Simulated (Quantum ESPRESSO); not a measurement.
# Magnetic state of TbPb3 from several starts

A self-consistent run ends on one state, which hangs on the start. Several orders of TbPb3 are started in Quantum ESPRESSO and their energies compared.

Main program and level: Quantum ESPRESSO 7.5; PBE with U = 7.5 eV on Tb f (atomic projectors); plane waves with SSSP 1.3 efficiency PBE potentials, no spin-orbit coupling.

This is a report of a sequence of runs, with most program output left out.

## Step 1: The structure

The structure is cubic, space group Pm-3m (No. 221). The conventional cell has a = 4.810 Å, b = 4.810 Å, c = 4.810 Å, α = 90.00°, β = 90.00°, γ = 90.00°. Nearest to Tb lie 12 Pb at 3.40 Å. Pb has 4 Tb at 3.40 Å and 8 Pb at 3.40 Å nearest. Farther neighbours are not listed.

As a file:

```cif
data_structure
_symmetry_space_group_name_H-M 'Pm-3m'
_symmetry_Int_Tables_number 221
_cell_length_a 4.8100
_cell_length_b 4.8100
_cell_length_c 4.8100
_cell_angle_alpha 90.000
_cell_angle_beta 90.000
_cell_angle_gamma 90.000
_cell_volume 111.28
loop_
_atom_site_label
_atom_site_type_symbol
_atom_site_symmetry_multiplicity
_atom_site_Wyckoff_symbol
_atom_site_fract_x
_atom_site_fract_y
_atom_site_fract_z
_atom_site_occupancy
Tb1 Tb 1 a 0.00000 0.00000 0.00000 1
Pb1 Pb 3 c 0.00000 0.50000 0.50000 1
```

The cell comes from the Crystallography Open Database.

## Step 2: Run 1, typed as ferro +

The signs are those of the starting moments on the seeded atoms, the atoms that are given a moment.

The input, pw.in:

```
&CONTROL
  calculation = 'scf'
  prefix = 'pwscf'
  outdir = './tmp'
  pseudo_dir = './pseudo'
  disk_io = 'nowf'
/
&SYSTEM
  ibrav = 0
  celldm(1) = 8
  nat = 4
  ntyp = 2
  ecutwfc = 50
  ecutrho = 500
  nbnd = 40
  occupations = 'smearing'
  smearing = 'fd'
  degauss = 0.00073499
  nspin = 2
  starting_magnetization(1) = 0.3158
  starting_magnetization(2) = 0
/
&ELECTRONS
  conv_thr = 8d-09
  electron_maxstep = 150
  mixing_beta = 0.3
/
ATOMIC_SPECIES
Tb    158.9254 Tb.paw.z_19.atompaw.wentzcovitch.v1.2.upf
Pb    207.2000 Pb.pbe-dn-kjpaw_psl.0.2.2.UPF
CELL_PARAMETERS alat
   1.1361978324312    0.0000000000000    0.0000000000000
   0.0000000000000    1.1361978324312    0.0000000000000
   0.0000000000000    0.0000000000000    1.1361978324312
ATOMIC_POSITIONS crystal
Tb      0.0000000000    0.0000000000    0.0000000000
Pb      0.0000000000    0.5000000000    0.5000000000
Pb      0.5000000000    0.0000000000    0.5000000000
Pb      0.5000000000    0.5000000000    0.0000000000
K_POINTS automatic
6 6 6 0 0 0
HUBBARD {atomic}
U Tb-4f 7.5000
```

The run is started by

```bash
$ OMP_NUM_THREADS=1 mpirun -n 4 pw.x -nk 4 -in pw.in > pw.out
```

It took 2.1 min on 4 MPI ranks of Arm Neoverse V1, shared host; peak memory 1.9 GiB.

Spin moment in the atom's sphere by atom:

```csv
atom,spin moment in the atom's sphere (μB)
Tb1,5.86
Pb2,-0.02
Pb3,-0.02
Pb4,-0.02
```

Read from the output:

- smearing term TS: 0.003752 eV
- magnetization: 5.819 μB
- absolute magnetization: 5.977 μB
- final state: ferromagnetic

## Step 3: Run 2, typed as antiferro q=(0,1/2,1/2) +−

The cell is doubled to 8 atoms to hold this order. The wavevector q is in fractions of the reciprocal vectors of the crystal's primitive cell, as the cells of these inputs are built from it; moments change sign between cells as cos(2π q·R).

The input, pw.in:

```
&CONTROL
  calculation = 'scf'
  prefix = 'pwscf'
  outdir = './tmp'
  pseudo_dir = './pseudo'
  disk_io = 'nowf'
/
&SYSTEM
  ibrav = 0
  celldm(1) = 8
  nat = 8
  ntyp = 3
  ecutwfc = 50
  ecutrho = 500
  nbnd = 73
  occupations = 'smearing'
  smearing = 'fd'
  degauss = 0.00073499
  nspin = 2
  starting_magnetization(1) = 0.3158
  starting_magnetization(2) = -0.3158
  starting_magnetization(3) = 0
/
&ELECTRONS
  conv_thr = 1.6d-08
  electron_maxstep = 150
  mixing_beta = 0.3
/
ATOMIC_SPECIES
Tb1   158.9254 Tb.paw.z_19.atompaw.wentzcovitch.v1.2.upf
Tb2   158.9254 Tb.paw.z_19.atompaw.wentzcovitch.v1.2.upf
Pb    207.2000 Pb.pbe-dn-kjpaw_psl.0.2.2.UPF
CELL_PARAMETERS alat
   1.1361978324312    0.0000000000000    0.0000000000000
   0.0000000000000    2.2723956648625    0.0000000000000
   0.0000000000000    1.1361978324312    1.1361978324312
ATOMIC_POSITIONS crystal
Tb1     0.0000000000    0.0000000000    0.0000000000
Tb2     0.0000000000    0.5000000000    0.0000000000
Pb      0.0000000000    0.0000000000    0.5000000000
Pb      0.0000000000    0.5000000000    0.5000000000
Pb      0.5000000000    0.7500000000    0.5000000000
Pb      0.5000000000    0.2500000000    0.5000000000
Pb      0.5000000000    0.2500000000    0.0000000000
Pb      0.5000000000    0.7500000000    0.0000000000
K_POINTS automatic
6 3 6 0 0 0
HUBBARD {atomic}
U Tb1-4f 7.5000
U Tb2-4f 7.5000
```

It took 18 min on 4 MPI ranks; peak memory 4.1 GiB.

Residual by cycle:

cycle, log10 residual and a bar from the least value:
```
        1        1.5 #########################
        4        1.3 ######################
        6        1.0 ###################
        9        1.6 #########################
       12        1.9 #############################
       14        2.0 ##############################
       17        1.1 ####################
       19        1.7 ##########################
       22        0.2 ###########
       25       -0.7 #
       27       -0.7 
       30       -0.8
```

The run was cut off at its time limit.

After 30 cycles the residual stands at 0.18.

## Step 4: Run 3, typed as antiferro q=(0,0,1/2) +−

This order needs a doubled cell of 8 atoms.

The input, pw.in:

```
&CONTROL
  calculation = 'scf'
  prefix = 'pwscf'
  outdir = './tmp'
  pseudo_dir = './pseudo'
  disk_io = 'nowf'
/
&SYSTEM
  ibrav = 0
  celldm(1) = 8
  nat = 8
  ntyp = 3
  ecutwfc = 50
  ecutrho = 500
  nbnd = 73
  occupations = 'smearing'
  smearing = 'fd'
  degauss = 0.00073499
  nspin = 2
  starting_magnetization(1) = 0.3158
  starting_magnetization(2) = -0.3158
  starting_magnetization(3) = 0
/
&ELECTRONS
  conv_thr = 1.6d-08
  electron_maxstep = 150
  mixing_beta = 0.3
/
ATOMIC_SPECIES
Tb1   158.9254 Tb.paw.z_19.atompaw.wentzcovitch.v1.2.upf
Tb2   158.9254 Tb.paw.z_19.atompaw.wentzcovitch.v1.2.upf
Pb    207.2000 Pb.pbe-dn-kjpaw_psl.0.2.2.UPF
CELL_PARAMETERS alat
   1.1361978324312    0.0000000000000    0.0000000000000
   0.0000000000000    1.1361978324312    0.0000000000000
   0.0000000000000    0.0000000000000    2.2723956648625
ATOMIC_POSITIONS crystal
Tb1     0.0000000000    0.0000000000    0.0000000000
Tb2     0.0000000000    0.0000000000    0.5000000000
Pb      0.0000000000    0.5000000000    0.2500000000
Pb      0.0000000000    0.5000000000    0.7500000000
Pb      0.5000000000    0.0000000000    0.2500000000
Pb      0.5000000000    0.0000000000    0.7500000000
Pb      0.5000000000    0.5000000000    0.0000000000
Pb      0.5000000000    0.5000000000    0.5000000000
K_POINTS automatic
6 6 3 0 0 0
HUBBARD {atomic}
U Tb1-4f 7.5000
U Tb2-4f 7.5000
```

Elapsed: 20 min, on 4 MPI ranks; peak memory 3.9 GiB.

Residual by cycle:

cycle, log10 residual and a bar from the least value:
```
        1        1.4 #######################
        5        1.2 ######################
       10        2.7 #############################
       14        1.7 ########################
       18        2.8 ##############################
       23        1.0 #####################
       27        1.4 ######################
       32        0.7 ###################
       36        0.3 #################
       40        0.1 ################
       45       -1.1 #########
       49       -2.8
```

The run was cut off at its time limit.

After 49 cycles the residual stands at 0.0015.

## Step 5: Run 4, typed as antiferro q=(1/2,1/2,1/2) +−

The cell is doubled to 8 atoms to hold this order.

The input, pw.in:

```
&CONTROL
  calculation = 'scf'
  prefix = 'pwscf'
  outdir = './tmp'
  pseudo_dir = './pseudo'
  disk_io = 'nowf'
/
&SYSTEM
  ibrav = 0
  celldm(1) = 8
  nat = 8
  ntyp = 3
  ecutwfc = 50
  ecutrho = 500
  nbnd = 73
  occupations = 'smearing'
  smearing = 'fd'
  degauss = 0.00073499
  nspin = 2
  starting_magnetization(1) = 0.3158
  starting_magnetization(2) = -0.3158
  starting_magnetization(3) = 0
/
&ELECTRONS
  conv_thr = 1.6d-08
  electron_maxstep = 150
  mixing_beta = 0.3
/
ATOMIC_SPECIES
Tb1   158.9254 Tb.paw.z_19.atompaw.wentzcovitch.v1.2.upf
Tb2   158.9254 Tb.paw.z_19.atompaw.wentzcovitch.v1.2.upf
Pb    207.2000 Pb.pbe-dn-kjpaw_psl.0.2.2.UPF
CELL_PARAMETERS alat
   2.2723956648625    0.0000000000000    0.0000000000000
   1.1361978324312    1.1361978324312    0.0000000000000
   1.1361978324312    0.0000000000000    1.1361978324312
ATOMIC_POSITIONS crystal
Tb1     0.0000000000    0.0000000000    0.0000000000
Tb2     0.5000000000    0.0000000000    0.0000000000
Pb      0.5000000000    0.5000000000    0.5000000000
Pb      0.0000000000    0.5000000000    0.5000000000
Pb      0.0000000000    0.0000000000    0.5000000000
Pb      0.5000000000    0.0000000000    0.5000000000
Pb      0.0000000000    0.5000000000    0.0000000000
Pb      0.5000000000    0.5000000000    0.0000000000
K_POINTS automatic
3 6 6 0 0 0
HUBBARD {atomic}
U Tb1-4f 7.5000
U Tb2-4f 7.5000
```

It took 23 min on 4 MPI ranks; peak memory 3.9 GiB.

Residual by cycle:

cycle, log10 residual and a bar from the least value:
```
        1        1.4 ######################
        7        2.6 ############################
       14        1.5 ######################
       20        1.0 ####################
       26        1.8 ########################
       33        1.7 #######################
       39        1.7 #######################
       46        2.5 ############################
       52        2.9 ##############################
       58        1.7 #######################
       65        0.0 #############
       71       -2.4
```

The run was cut off at its time limit.

After 71 cycles the residual stands at 0.0040.

## Step 6: Run 5, typed as no spin polarisation

The input, pw.in:

```
&CONTROL
  calculation = 'scf'
  prefix = 'pwscf'
  outdir = './tmp'
  pseudo_dir = './pseudo'
  disk_io = 'nowf'
/
&SYSTEM
  ibrav = 0
  celldm(1) = 8
  nat = 4
  ntyp = 2
  ecutwfc = 50
  ecutrho = 500
  nbnd = 37
  occupations = 'smearing'
  smearing = 'fd'
  degauss = 0.00073499
/
&ELECTRONS
  conv_thr = 8d-09
  electron_maxstep = 150
  mixing_beta = 0.3
/
ATOMIC_SPECIES
Tb    158.9254 Tb.paw.z_19.atompaw.wentzcovitch.v1.2.upf
Pb    207.2000 Pb.pbe-dn-kjpaw_psl.0.2.2.UPF
CELL_PARAMETERS alat
   1.1361978324312    0.0000000000000    0.0000000000000
   0.0000000000000    1.1361978324312    0.0000000000000
   0.0000000000000    0.0000000000000    1.1361978324312
ATOMIC_POSITIONS crystal
Tb      0.0000000000    0.0000000000    0.0000000000
Pb      0.0000000000    0.5000000000    0.5000000000
Pb      0.5000000000    0.0000000000    0.5000000000
Pb      0.5000000000    0.5000000000    0.0000000000
K_POINTS automatic
6 6 6 0 0 0
HUBBARD {atomic}
U Tb-4f 7.5000
```

Run time: 3.5 min. Hardware: 4 MPI ranks; peak memory 1.7 GiB.

This step gave:

* smearing term TS: 0.02394 eV
* final state: non-magnetic (no spin polarisation)

## Step 7: Energies of the orders

An order is kept where moments of 0.15 μB or more survive with the typed signs; meshes match where a doubled cell samples the same k points as the first cell.

Orders:

```csv
start,final state,typed order kept,energy over the lowest (meV a seeded atom),largest site moment (μB),net moment (μB a cell of the first run),mesh matched,CPU time (s)
ferro +,ferromagnetic,yes,0,5.857,5.819,yes,503.8
no spin polarisation,non-magnetic,-,14816,0,0,yes,842.9
```

## Step 8: The lowest state again, with its states saved

Edit pw.in of step 6 so:

```diff
@@ -5,3 +5,3 @@
   pseudo_dir = './pseudo'
-  disk_io = 'nowf'
+  disk_io = 'low'
 /
@@ -14,3 +14,3 @@
   ecutrho = 500
-  nbnd = 37
+  nbnd = 44
   occupations = 'smearing'
@@ -18,2 +18,5 @@
   degauss = 0.00073499
+  nspin = 2
+  starting_magnetization(1) = 0.3158
+  starting_magnetization(2) = 0
 /
```

Elapsed: 2.2 min, on 4 MPI ranks; peak memory 1.9 GiB.

This step gave:

* smearing term TS: 0.003751 eV
* magnetization: 5.819 μB
* absolute magnetization: 5.978 μB
* final state: ferromagnetic
* largest moment: 5.857 μB

## Step 9: Löwdin moments

projwfc.x projects the saved states on orthogonalised atomic orbitals of the pseudopotential files.

Elapsed: 4.7 s, on 4 MPI ranks; peak memory 0.42 GiB.

```csv
atom,moment in the sphere (μB),Löwdin moment (μB),Löwdin charge (e)
Tb1,5.857,5.905,19.371
Pb2,-0.017,-0.028,13.850
Pb3,-0.017,-0.028,13.850
Pb4,-0.017,-0.028,13.850
```

## Step 10: Occupations of the corrected shells in the lowest state

Occupations of the Hubbard shells:

```csv
block,type,shell,spin,electrons,occupation numbers
1,Tb,4f,up,7.015,1.002 1.002 1.002 1.002 1.002 1.002 1.002
1,Tb,4f,down,1.277,0.001 0.001 0.001 0.001 0.424 0.424 0.424
```

## Step 11: Summary of results

| Quantity | Value |
| --- | --- |
| state of the parallel start | ferromagnetic (from ferro +) |
| largest site moment | 5.86 μB |
| state without moments (under the same U) | 14816 meV a seeded atom higher |

**Reading.** Under a U the spinless run pays the Hubbard penalty of a partly filled shell, so its energy overstates what forming the moments gains. The largest moment reads 5.86 μB in the sphere and 5.91 μB by Löwdin projection; a site moment hangs on how space is shared out. No opposed start converged, so the orders are not ranked. Open 4f shells have many stationary orbital fillings, so the state need not be the lowest, and spin-only moments miss the orbital part. Degenerate orbitals of a corrected shell are partly filled. Whether a state of lower symmetry lies under this one was not tested; under a U it often does.

[Logs and program files are shortened in this print: banners, set-up blocks, solver, clock and traceback lines can be left out without a mark of their own.]

[Logs are printed without paths, hosts, clocks, repeated set-up lines and the standing remarks that a program may print on its own settings, such as how far it seeks lower states.]

[Hosts, paths, dates, database ids (printed as entryN), source tags and the programs' standing remarks are cut or masked in the printed files.]

[Where a cell is said to come from a database of computed structures, the database is the Materials Project.]
